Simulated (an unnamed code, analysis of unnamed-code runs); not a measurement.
# Mg_In under the (001) surface of InS: energy against depth, part 2 of 3

Question: does neutral Mg_In prefer the (001) surface of InS or the inside, and by how much? The same defect is put at one site in each of several layers from the top towards the middle of one slab. Model: a cell of 48 host atoms with 1 In taken out and 1 Mg put in.

unnamed code; plane-wave PAW DFT, PBEsol; a slab with vacuum, neutral defects.

So far. Step 2 (The clean slab): On a dense mesh the slab's energy differs by 14 meV an atom, so the sampling is kept; the layers are compared at one sampling, where most of this error should cancel, which was not tested. Step 3 (Does the supercell reconstruct?): Atoms end at most 1.52 Å from the small cell's positions: the larger cell lets the slab distort, and the defects are built on the new structure.

### 4. The defect, layer by layer

Level of this step: plane-wave PAW DFT, PBEsol, periodic cell with vacuum; relaxation of a neutral defect in a slab (unnamed code).

Each layer's defect is relaxed from random displacements. Layer 1 is shown in full.

File layer1_M1.relax/input.yaml:

```yaml
crystal:
  lattice:
    - [11.864796, 0.0, 0.0]
    - [0.0, 9.413942, 0.0]
    - [0.0, 0.0, 21.0]
  atoms:
    - { symbol: In, position: [0.15619366, 0.29692748, 0.56183803] }
    - { symbol: In, position: [0.1570361, 0.20752587, 0.4282808] }
    - { symbol: In, position: [0.32907056, 0.0239455, 0.67222092] }
    - { symbol: In, position: [0.33335197, 0.50387677, 0.32827043] }
    - { symbol: S, position: [0.15992955, 0.19438183, 0.68414662] }
    - { symbol: S, position: [0.16452357, 0.33276532, 0.31153859] }
    - { symbol: S, position: [0.31620403, 0.46631145, 0.59357145] }
    - { symbol: S, position: [0.32472207, 0.04610785, 0.41024183] }
    - { symbol: In, position: [0.17249605, 0.84118524, 0.55397018] }
    - { symbol: In, position: [0.17444353, 0.67765764, 0.4440339] }
    - { symbol: In, position: [0.29012693, 0.43829854, 0.71962013] }
    - { symbol: In, position: [0.37494452, 0.93591061, 0.29908343] }
    - { symbol: S, position: [0.17545808, 0.82209804, 0.6778228] }
    - { symbol: S, position: [0.20005459, 0.73648696, 0.32696712] }
    - { symbol: S, position: [0.34022454, 1.01002546, 0.55519511] }
    - { symbol: S, position: [0.3349013, 0.49472656, 0.44601739] }
    - { symbol: In, position: [0.48616511, 0.31265735, 0.56771995] }
    - { symbol: In, position: [0.49015868, 0.20629663, 0.43709248] }
    - { symbol: In, position: [0.64920428, 0.03309344, 0.66978676] }
    - { symbol: In, position: [0.664091, 0.47842978, 0.32879886] }
    - { symbol: S, position: [0.48826673, 0.20583529, 0.68612283] }
    - { symbol: S, position: [0.49405326, 0.30983954, 0.31586523] }
    - { symbol: S, position: [0.6608107, 0.45852979, 0.59496346] }
    - { symbol: S, position: [0.64894859, 0.03660363, 0.40708763] }
    - { symbol: In, position: [0.50494915, 0.83443423, 0.55468836] }
    - { symbol: In, position: [0.50610192, 0.65998856, 0.44758763] }
    - { symbol: Mg, position: [0.6714899, 0.58717778, 0.70829551] }
    - { symbol: In, position: [0.62812571, 1.06504911, 0.28079855] }
    - { symbol: S, position: [0.51559074, 0.82088499, 0.67782843] }
    - { symbol: S, position: [0.50959441, 0.68205102, 0.32452142] }
    - { symbol: S, position: [0.67559331, 0.99791747, 0.55408453] }
    - { symbol: S, position: [0.67311518, 0.48964398, 0.44635505] }
    - { symbol: In, position: [0.82296657, 0.28857877, 0.56817021] }
    - { symbol: In, position: [0.81999399, 0.18815973, 0.43470961] }
    - { symbol: In, position: [0.99980595, -0.00067349, 0.67171515] }
    - { symbol: In, position: [0.98289071, 0.46430351, 0.328001] }
    - { symbol: S, position: [0.8290255, 0.16672493, 0.68643318] }
    - { symbol: S, position: [0.82099344, 0.29224715, 0.31480052] }
    - { symbol: S, position: [0.98784101, 0.45337532, 0.58746137] }
    - { symbol: S, position: [0.99326351, 0.03874142, 0.40516885] }
    - { symbol: In, position: [0.84325854, 0.8254458, 0.55426364] }
    - { symbol: In, position: [0.8396184, 0.6634873, 0.4438986] }
    - { symbol: In, position: [1.0401607, 0.56373245, 0.69803869] }
    - { symbol: In, position: [0.99982399, 0.91328273, 0.2912675] }
    - { symbol: S, position: [0.8679137, 0.76494606, 0.67105948] }
    - { symbol: S, position: [0.84580188, 0.67472946, 0.32011801] }
    - { symbol: S, position: [1.00272704, 1.01000826, 0.55405189] }
    - { symbol: S, position: [1.01046512, 0.50012828, 0.44303555] }
basis:
  ecutwfc: 420
  xc_grid: 2
hamiltonian:
  xc: pbesol
kpoints:
  mp_grid: { grid: [1, 1, 1] }
magnetization:
  spin_polarized: true
  initial_magnetization: 1
  spin_locking: { lock_magnetization: hard }
scf:
  occupations: { method: fermi_dirac, width: 0.01 }
  max_iter: 100
output:
  forces: true
relax:
  f_tol: 0.03
  max_steps: 90
  random_displacement: { amplitude: 0.05, seed: 2433 }
```

Launch:

```
$ dft run input.yaml --threads 4 --pin off --max-ram 18841MiB --backend cpu --events-out ev --progress --plain --runs-dir out
```

Numbers of over 12 decimals in the logs are rounded to 6 here.

The program printed:

```text
[...]
Crystal: 48 atoms, lattice volume = 2345.585 Å³
Basis set: ecut = 420 eV, 45839 PW (Γ), exchange–correlation on 160×128×288 points (8 copies of the dense FFT grid, shifted against one another)
Bands: 275, of which v1, the nominal top of the filled ones, is band 227 counted from 1 (226 counted from 0)
Symmetry: 1 space group operations
k-points: 1
[...]
Starting moments: Σ|m| = 1 μB on 48 of 48 sites
[...]
SCF iter   1: F=—  HF=-150262.672093 eV  |F-HF|=—  |Δ(HF+E_count)|=         —  Δρ=1.36e-2 (↑1.34e-2 ↓1.36e-2)  dr2=4.09e1  dr2_m=9.98e-3  M=1.000 μB ∫|m|=1.020 μB  β_m=0.30  ethr=3.10e-3  ⟨swp⟩=7.0  Hψ=2192  notcnv=0
[...]
spin=Collinear: Resta preconditioning applied to the charge; magnetization (m = ρ↑ − ρ↓) channel mixes plain (no charge-response kernel on spin).
SCF iter   2: F=—  HF=-150253.217239 eV  |F-HF|=—  |Δ(HF+E_count)|=    9.45e0  Δρ=8.05e-3 (↑7.82e-3 ↓8.05e-3)  dr2=1.03e1  dr2_m=6.45e-3  M=1.000 μB ∫|m|=1.025 μB  β_m=0.45  ethr=3.10e-3  ⟨swp⟩=3.0  Hψ=799  notcnv=0  defer=80
[...]
SCF iter  11: F=-150250.568950 eV  HF=-150250.568950 eV  |F-HF|=5.91e-8  |Δ(HF+E_count)|=   1.84e-6  Δρ=2.65e-6 (↑2.57e-6 ↓2.65e-6)  dr2=1.11e-6  dr2_m=3.57e-8  M=1.000 μB ∫|m|=1.138 μB  ethr=1.14e-9  ⟨swp⟩=3.0  Hψ=1096  notcnv=0
SCF 1 converged in 11 iterations: F = -150250.568950 eV  dr2 = 1.11e-6
[...]
relax step   1: F+E_penalty+E_count = -150250.56895014 eV  Δ(F+E_penalty+E_count) = +0.000e0 eV  max|allowed force component| = 1.263e0 eV/Å  Δτ_max = 0.0000 Å  (11 SCF iters, dr2 threshold 2.25e-5 eV, accepted)
[...]
relax step   2: F+E_penalty+E_count = -150251.24444894 eV  Δ(F+E_penalty+E_count) = -6.755e-1 eV  max|allowed force component| = 1.111e0 eV/Å  Δτ_max = 0.1947 Å  (8 SCF iters, dr2 threshold 9.97e-5 eV, accepted)
[...]
relax step   4: F+E_penalty+E_count = -150251.87178865 eV  Δ(F+E_penalty+E_count) = -2.703e-1 eV  max|allowed force component| = 6.203e-1 eV/Å  Δτ_max = 0.1919 Å  (7 SCF iters, dr2 threshold 1.00e-4 eV, accepted)
[...]
relax step   6: F+E_penalty+E_count = -150252.14011852 eV  Δ(F+E_penalty+E_count) = -9.992e-2 eV  max|allowed force component| = 2.331e-1 eV/Å  Δτ_max = 0.2000 Å  (7 SCF iters, dr2 threshold 4.31e-5 eV, accepted)
[...]
relax step   8: F+E_penalty+E_count = -150252.23936165 eV  Δ(F+E_penalty+E_count) = -2.583e-2 eV  max|allowed force component| = 8.514e-2 eV/Å  Δτ_max = 0.1000 Å  (6 SCF iters, dr2 threshold 1.38e-5 eV, accepted)
[...]
relax step  10: F+E_penalty+E_count = -150252.25778050 eV  Δ(F+E_penalty+E_count) = -5.397e-3 eV  max|allowed force component| = 3.635e-2 eV/Å  Δτ_max = 0.0435 Å  (8 SCF iters, accepted)
[...]
relax step  12: F+E_penalty+E_count = -150252.26138102 eV  Δ(F+E_penalty+E_count) = -3.601e-3 eV  max|allowed force component| = 1.452e-2 eV/Å  Δτ_max = 0.0579 Å  (9 SCF iters, accepted)
SCF converged after 9 iterations
Stability checked in part: among states of this total moment the steps that led to this state did not find it unstable. No probe was made; neither looks for a lower state of another moment (fixed_total_moment; see scf.lower_state_search)
Magnetization: 1.0000 μB (227.0000 up, 226.0000 down)
Absolute magnetization: 1.1279 μB (∫|ρ↑−ρ↓|, with the PAW one-centre terms)
[...]
Per-site moments (μB) at R_I (Å): [(0.00677984, 1.043404), (0.010607, 1.047060), (0.00455207, 1.016033), [... 45 left out ...]
Free energy (F): -150252.261381 eV
[...]
Internal energy: -150252.261381 eV  (E = F + TS)
E sigma→0 (E₀):  -150252.261381 eV
Fermi energy:    1.660788 (↑ 1.972374, ↓ 1.402146) eV
[...]
--- Forces (eV/Å), atoms counted from 1 ---
  atom   1  In     0.00162689    -0.00232270    -0.00229625
  atom   2  In    -0.00058502     0.00077284     0.00240926
  [... 16 atoms left out ...]
  atom  19  In     0.00760434    -0.00543220     0.01451922
  [... 1 atom left out ...]
  atom  21  S      0.00873933     0.01136851    -0.00064795
  [... 1 atom left out ...]
  atom  23  S     -0.00495447     0.00098202    -0.00376050
  [... 1 atom left out ...]
  atom  25  In    -0.00827761    -0.00301906    -0.00503551
  [... 1 atom left out ...]
  atom  27  Mg     0.00336350     0.00274701    -0.00368894
  [... 1 atom left out ...]
  atom  29  S      0.01234117     0.00187329    -0.01177437
  [... 7 atoms left out ...]
  atom  37  S     -0.00685435     0.00094875    -0.00531926
  [... 3 atoms left out ...]
  atom  41  In     0.00552762    -0.01014091    -0.01157115
  [... 1 atom left out ...]
  atom  43  In    -0.00539075    -0.00488343    -0.00036691
  [... 1 atom left out ...]
  atom  45  S     -0.01412594     0.00151446     0.00238505
  [... 3 atoms left out ...]
  max |Σ_I F_I| component: 4.04e-5 eV/Å
--- Relaxed structure (12 steps of the walk, 11 accepted, 0 SCFs on fresh bases) ---
  F+E_penalty+E_count = -150252.26138102 eV   max|allowed force component| = 1.452e-2 eV/Å
  atoms:
    - { symbol: In, position: [0.153613, 0.311761, 0.557094] }
    - { symbol: In, position: [0.156139, 0.202647, 0.426525] }
    [... 16 atoms left out ...]
    - { symbol: In, position: [0.647672, 0.030992, 0.673132] }
    [... 1 atom left out ...]
    - { symbol: S, position: [0.478808, 0.191410, 0.691097] }
    [... 1 atom left out ...]
    - { symbol: S, position: [0.658728, 0.405481, 0.613874] }
    [... 1 atom left out ...]
    - { symbol: In, position: [0.504623, 0.832129, 0.557542] }
    [... 1 atom left out ...]
    - { symbol: Mg, position: [0.693118, 0.633192, 0.657793] }
    [... 1 atom left out ...]
    - { symbol: S, position: [0.540880, 0.796092, 0.678697] }
    [... 7 atoms left out ...]
    - { symbol: S, position: [0.828595, 0.160767, 0.692043] }
    [... 3 atoms left out ...]
    - { symbol: In, position: [0.847473, 0.838498, 0.549518] }
    [... 1 atom left out ...]
    - { symbol: In, position: [1.049539, 0.556781, 0.693096] }
    [... 1 atom left out ...]
    - { symbol: S, position: [0.871959, 0.752902, 0.664654] }
    [... 3 atoms left out ...]
```

Run time: 5.5 min. Hardware: 4 threads of Arm Neoverse V1, shared host; peak memory 3.5 GiB; 22 min of CPU time.

Step by step:

| step | energy less that of the first step (eV) | largest force component (eV/Å) |
| --- | --- | --- |
| 1 | 0.0000 | 1.2629 |
| 2 | -0.6755 | 1.1110 |
| 3 | -1.0325 | 0.8731 |
| 4 | -1.3028 | 0.6203 |
| 5 | -1.4712 | 0.3589 |
| 6 | -1.5712 | 0.2331 |
| 7 | -1.6446 | 0.1809 |
| 8 | -1.6704 | 0.0851 |
| 9 | -1.6834 | 0.0570 |
| 10 | -1.6888 | 0.0364 |
| 11 | -1.6752 | 0.1040 |
| 12 | -1.6924 | 0.0145 |

Relaxation step 11 was tried and not accepted.

The atoms that moved most (Å, from the sites as typed, ahead of the random displacement, the mean shift of all atoms taken out):

| atom | dx | dy | dz | length |
| --- | --- | --- | --- | --- |
| Mg27 | 0.258 | 0.432 | -1.058 | 1.171 |
| S23 | -0.023 | -0.501 | 0.400 | 0.641 |
| S29 | 0.301 | -0.235 | 0.021 | 0.383 |
| In3 | -0.277 | 0.198 | 0.109 | 0.357 |
| S13 | -0.107 | 0.152 | 0.229 | 0.295 |
| S5 | -0.138 | 0.233 | -0.010 | 0.271 |
| S21 | -0.111 | -0.137 | 0.107 | 0.206 |
| In10 | 0.021 | 0.155 | -0.096 | 0.184 |

Neighbours of Mg27 at the end:

| atom | distance (Å) |
| --- | --- |
| S23 | 2.369 |
| S45 | 2.407 |
| S29 | 2.410 |
| In41 | 3.501 |
| In25 | 3.597 |
| In19 | 3.797 |
| S31 | 4.082 |
| S39 | 4.105 |

All relaxations:

| layer | depth (Å) | moment (μB) | outcome | structures computed | largest displacement from the input (Å) | time |
| --- | --- | --- | --- | --- | --- | --- |
| 1 | 0.24 | 1 | converged | 12 | 1.17 | 5.5 min |
| 2 | 3.19 | 1 | converged | 27 | 1.97 | 11 min |

The relaxation ends 35 meV an atom lower than the displaced start, with a largest force component of 0.015 eV/Å.

(Continued in part 3 of 3.)

[Logs are printed without paths, hosts, clocks, repeated set-up lines and the standing remarks that a program may print on its own settings, such as how far it seeks lower states.]

[Hosts, paths, dates, database ids (printed as entryN), source tags and the programs' standing remarks are cut or masked in the printed files.]

[Maps of the electrostatic potential energy from the unnamed code leave out the sawtooth potential of an applied field or a dipole correction, so their vacuum need not be flat.]
